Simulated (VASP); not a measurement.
# Zone-centre levels and valence width of zinc-blende InP from sp³ tight binding: a blind estimate

Indium phosphide in the zinc-blende structure is a direct-gap semiconductor used in lasers and fast transistors. Both edges of its gap lie at Γ: the valence top is p-like and the lowest conduction level s-like. How well can these levels, and the width of the valence band beneath them, be placed from free-atom levels and a bond length? The estimate is for Kohn–Sham levels without spin–orbit coupling.

## Two small matrices

Take one s and three p orbitals on each atom, treat them as orthogonal, and let only nearest neighbours couple. At Γ all four neighbours enter with the same phase. Their tetrahedral arrangement cancels the s–p coupling, so the s levels follow from

$$\begin{pmatrix}\varepsilon_s^a & 4V_{ss}\\ 4V_{ss} & \varepsilon_s^c\end{pmatrix},$$

where $a$ denotes P and $c$ denotes In. Each p direction has a like matrix with coupling $E_{xx}=\tfrac43V_{pp\sigma}+\tfrac83V_{pp\pi}$. Either matrix has the levels

$$\text{mean}\pm\sqrt{(\text{half difference})^2+(\text{coupling})^2}.$$

The s–s hopping comes from the empty lattice. There the antibonding s level belongs to the ⟨111⟩ plane waves, at $(\hbar^2/2m_0)\,3(2\pi/a)^2$ above the bottom, with cube edge $a=4d/\sqrt3$. For equal atoms the model puts this separation at $8|V_{ss}|$, hence

$$|V_{ss}|=\frac{9\pi^2}{64}\,\frac{\hbar^2}{m_0d^2}.$$

The same argument cannot supply $E_{xx}$. The eight ⟨111⟩ waves also contain both p-like triplets, which are therefore degenerate in the empty lattice. Their separation is the work of the crystal potential. It is taken from silicon, where the two atoms are equal and the separation is $2E_{xx}^0$, and scaled as $d^{-2}$ by assumption.

| quantity | symbol | value | unit | origin |
| --- | --- | --- | --- | --- |
| bond length | $d$ | 2.541 | Å | from the cell |
| s level of P | $\varepsilon_s^a$ | −0.5124 | Ha | tabulated LDA level of the free atom (pymatgen's element data) |
| p level of P | $\varepsilon_p^a$ | −0.2061 | Ha | tabulated LDA level of the free atom (pymatgen's element data) |
| s level of In | $\varepsilon_s^c$ | −0.2905 | Ha | tabulated LDA level of the free atom (pymatgen's element data) |
| p level of In | $\varepsilon_p^c$ | −0.1018 | Ha | tabulated LDA level of the free atom (pymatgen's element data) |
| bond length of Si | $d_0$ | 2.352 | Å | from the cell |
| separation of the threefold conduction and valence levels at Γ in Si | $2E_{xx}^0$ | 2.523 | eV | computed [1] |

[1] Computed: VASP 6.6.1, plane waves and PAW, Kohn-Sham DFT, LDA.

Constants: $\hbar^2/2m_0$ = 3.81 eV Å²; $E_h$ = 27.211 eV.

## The s-like levels

With $\hbar^2/m_0=2\times3.81$ eV Å², the coupling is

$$4|V_{ss}|=4\times\frac{9\pi^2}{64}\times\frac{2\times3.81}{2.541^2}=6.552\ \text{eV}.$$

Half the difference of the atomic s levels is

$$\delta_s=\frac{(-0.2905+0.5124)\times27.211}{2}=3.019\ \text{eV},$$

and the separation follows:

$$\Gamma_{1c}-\Gamma_{1v}=2\sqrt{3.019^2+6.552^2}=14.43\ \text{eV}.$$

Equal atoms would give $2\times6.552$, or about 13 eV, so the hopping dominates and the difference between In and P adds little.

## The p-like levels

The scaled coupling and half the difference of the atomic p levels are

$$E_{xx}=\frac{2.523}{2}\left(\frac{2.352}{2.541}\right)^2=1.081\ \text{eV},$$

$$\delta_p=\frac{(-0.1018+0.2061)\times27.211}{2}=1.419\ \text{eV}.$$

They give

$$\Gamma_{15c}-\Gamma_{15v}=2\sqrt{1.419^2+1.081^2}=3.568\ \text{eV}.$$

Here the atomic difference outweighs the coupling. The polarity is $\alpha_p=1.419/(3.568/2)=0.80$, which places a share $(1+\alpha_p)/2$, about 90%, of the valence top on phosphorus.

## Valence width and conduction level

The mean p level lies above the mean s level by

$$\frac{(-0.2061-0.1018+0.5124+0.2905)\times27.211}{2}=6.735\ \text{eV}.$$

The valence width runs from the bonding s level to the bonding p level:

$$W=6.735-\frac{3.568}{2}+\frac{14.43}{2}=12.17\ \text{eV}.$$

The s-like conduction level then lies above the valence top by

$$E_0=14.43-12.17=2.260\ \text{eV}.$$

A second estimate of the width ignores the atoms and fills a free-electron gas with eight electrons per cell of volume $a^3/4$. With $a=4\times2.541/\sqrt3=5.868$ Å and $a^3=202.1$ Å³,

$$E_F=3.81\left(\frac{3\pi^2\times8\times4}{202.1}\right)^{2/3}=10.67\ \text{eV}.$$

## How far the numbers can be trusted

The largest doubt is the s–s hopping. In silicon the crystal potential separates the two triplets, degenerate in the empty lattice, by about 2.5 eV. The antibonding s level comes from the same group of waves and may be displaced by a similar amount. About nine tenths of such an error in $8|V_{ss}|$ passes into the s-like separation, which suggests a bar of 2.5 eV.

For the p-like separation, the assumed scaling matters little: the bonds differ by only 8%, and dropping the $d^{-2}$ factor altogether would add about 0.2 eV. The atomic levels matter more. Charge transfer in the crystal shifts the levels of In and P against each other, and I allow roughly 1 eV for this. Eight tenths of it reaches the separation, so the bar is rounded up to 1 eV.

The width and the conduction level each take half the error of the s-like separation, a little over 1 eV. To this comes perhaps 1 eV in the mean s–p distance, since orbitals squeezed into a crystal need not keep their free-atom spacing, and about half an electronvolt from the p-like splitting. Combined as independent errors and rounded up, these make 2 eV. An error in the hopping moves $W$ and $E_0$ in the same direction; an error in the s–p distance moves them in opposite directions.

The free-electron width has a different weakness. The valence top at Γ descends from the ⟨111⟩ waves, which in the empty lattice lie about 2.4 eV above $E_F$. The gas does not say how far the crystal potential pulls that level down, so its bar is also 2 eV.

## Committed values

The worked values stand without correction:

- Separation of the s-like levels: $14.4\pm2.5$ eV
- Separation of the p-like levels: $3.6\pm1$ eV
- Valence width, tight binding: $12.2\pm2$ eV
- Valence width, free electrons: $10.7\pm2$ eV
- s-like conduction level above the valence top: $2.3\pm2$ eV

The model thus fixes the broad frame of the bands to within about a fifth. It does not fix the gap, a small remainder of large terms whose error bar is nearly as large as the value itself.

## All five bars held, but the gap was not predicted

| quantity | by hand | reference | unit | hand value less reference |
| --- | --- | --- | --- | --- |
| separation of the s-like levels, against the Kohn-Sham bands | 14.43 | 12.01 (a) | eV | +2.42 (+20 %) |
| separation of the p-like levels | 3.568 | 3.958 (a) | eV | −0.39 (−9.9 %) |
| valence width, tight binding | 12.17 | 11.52 (a) | eV | +0.65 (+5.6 %) |
| valence width, free electrons | 10.67 | 11.52 (a) | eV | −0.85 (−7.4 %) |
| s-like conduction level | 2.260 | 0.4858 (a) | eV | +1.77 |

(a) Full calculation, as in [1].

Two of the bars only just held: the s-like separation used up nearly all of its 2.5 eV, and the conduction level most of its 2 eV. That level came out more than four times too high, and only a bar almost as large as the value saved it.

The main fault is the s–s coupling. Equal atoms would already give about 13 eV, more than the reference 12.01 eV, so no change in the atomic s levels can repair the separation. With those levels kept, the coupling must shrink by about a fifth. In silicon the full calculation puts the s-like separation within about 1% of the plane-wave value, so the matching works there; it fails when carried over to InP.

The tight-binding width is better than its parts. Half the s-like error makes it 1.2 eV too large and half the p-like error adds 0.2 eV, but the mean s–p distance is about 0.8 eV too small and hides much of this. In the conduction level, the s-like and s–p errors add. The free-atom levels lack the relativistic lowering of s, and the model lacks the filled d shell of In, which pushes the valence top up. Both omissions make the s–p distance too small.

The d shell's push on the valence top cannot explain the p-like miss, since it would narrow a separation that is already too small. Using silicon's coupling unscaled would recover somewhat more than half of it.

Two of my earlier remarks were wrong. I said that the difference between In and P adds little to the s-like separation, but its 1.3 eV exceeds the whole reference gap. I also claimed the frame of the bands to within a fifth, which was tighter than my own bar on the p-like separation.

The reference gap is itself too small against experiment, as is usual for LDA. That doesn't excuse the miss, because the estimate was made for Kohn–Sham levels.

## What the estimate is good for

Free-atom levels and a bond length, with one splitting borrowed from silicon, place the valence width of InP within a tenth, though partly because errors cancel. The two separations come within about a fifth. The s-like conduction level, and with it the gap, is not placed at all.

For the width alone, the free-electron gas does nearly as well and needs only the bond length. It is neither an upper nor a lower bound: the full calculation puts the width above the free-electron value in InP and slightly below it in silicon.

Wall times in the study that this comes from, which may hold more runs than are used here (VASP, LDA, 2 atoms), on shared hosts:

| run | formula | k-mesh | cutoff | hardware | wall time |
| --- | --- | --- | --- | --- | --- |
| SCF | InP | 6×6×6 | 400 eV | 2 MPI ranks of AMD EPYC 7R43 (Zen 3) | 11 s |
| relaxation of atoms | Si | 8×8×8 | 350 eV | 8 MPI ranks of AMD EPYC 7R43 (Zen 3) | 2 s |
| SCF and bands | Si | 8×8×8 | 350 eV | 8 MPI ranks of AMD EPYC 7R43 (Zen 3) | 5.2 s |

[Starting structures of one or more of these runs were taken from the Crystallography Open Database.]
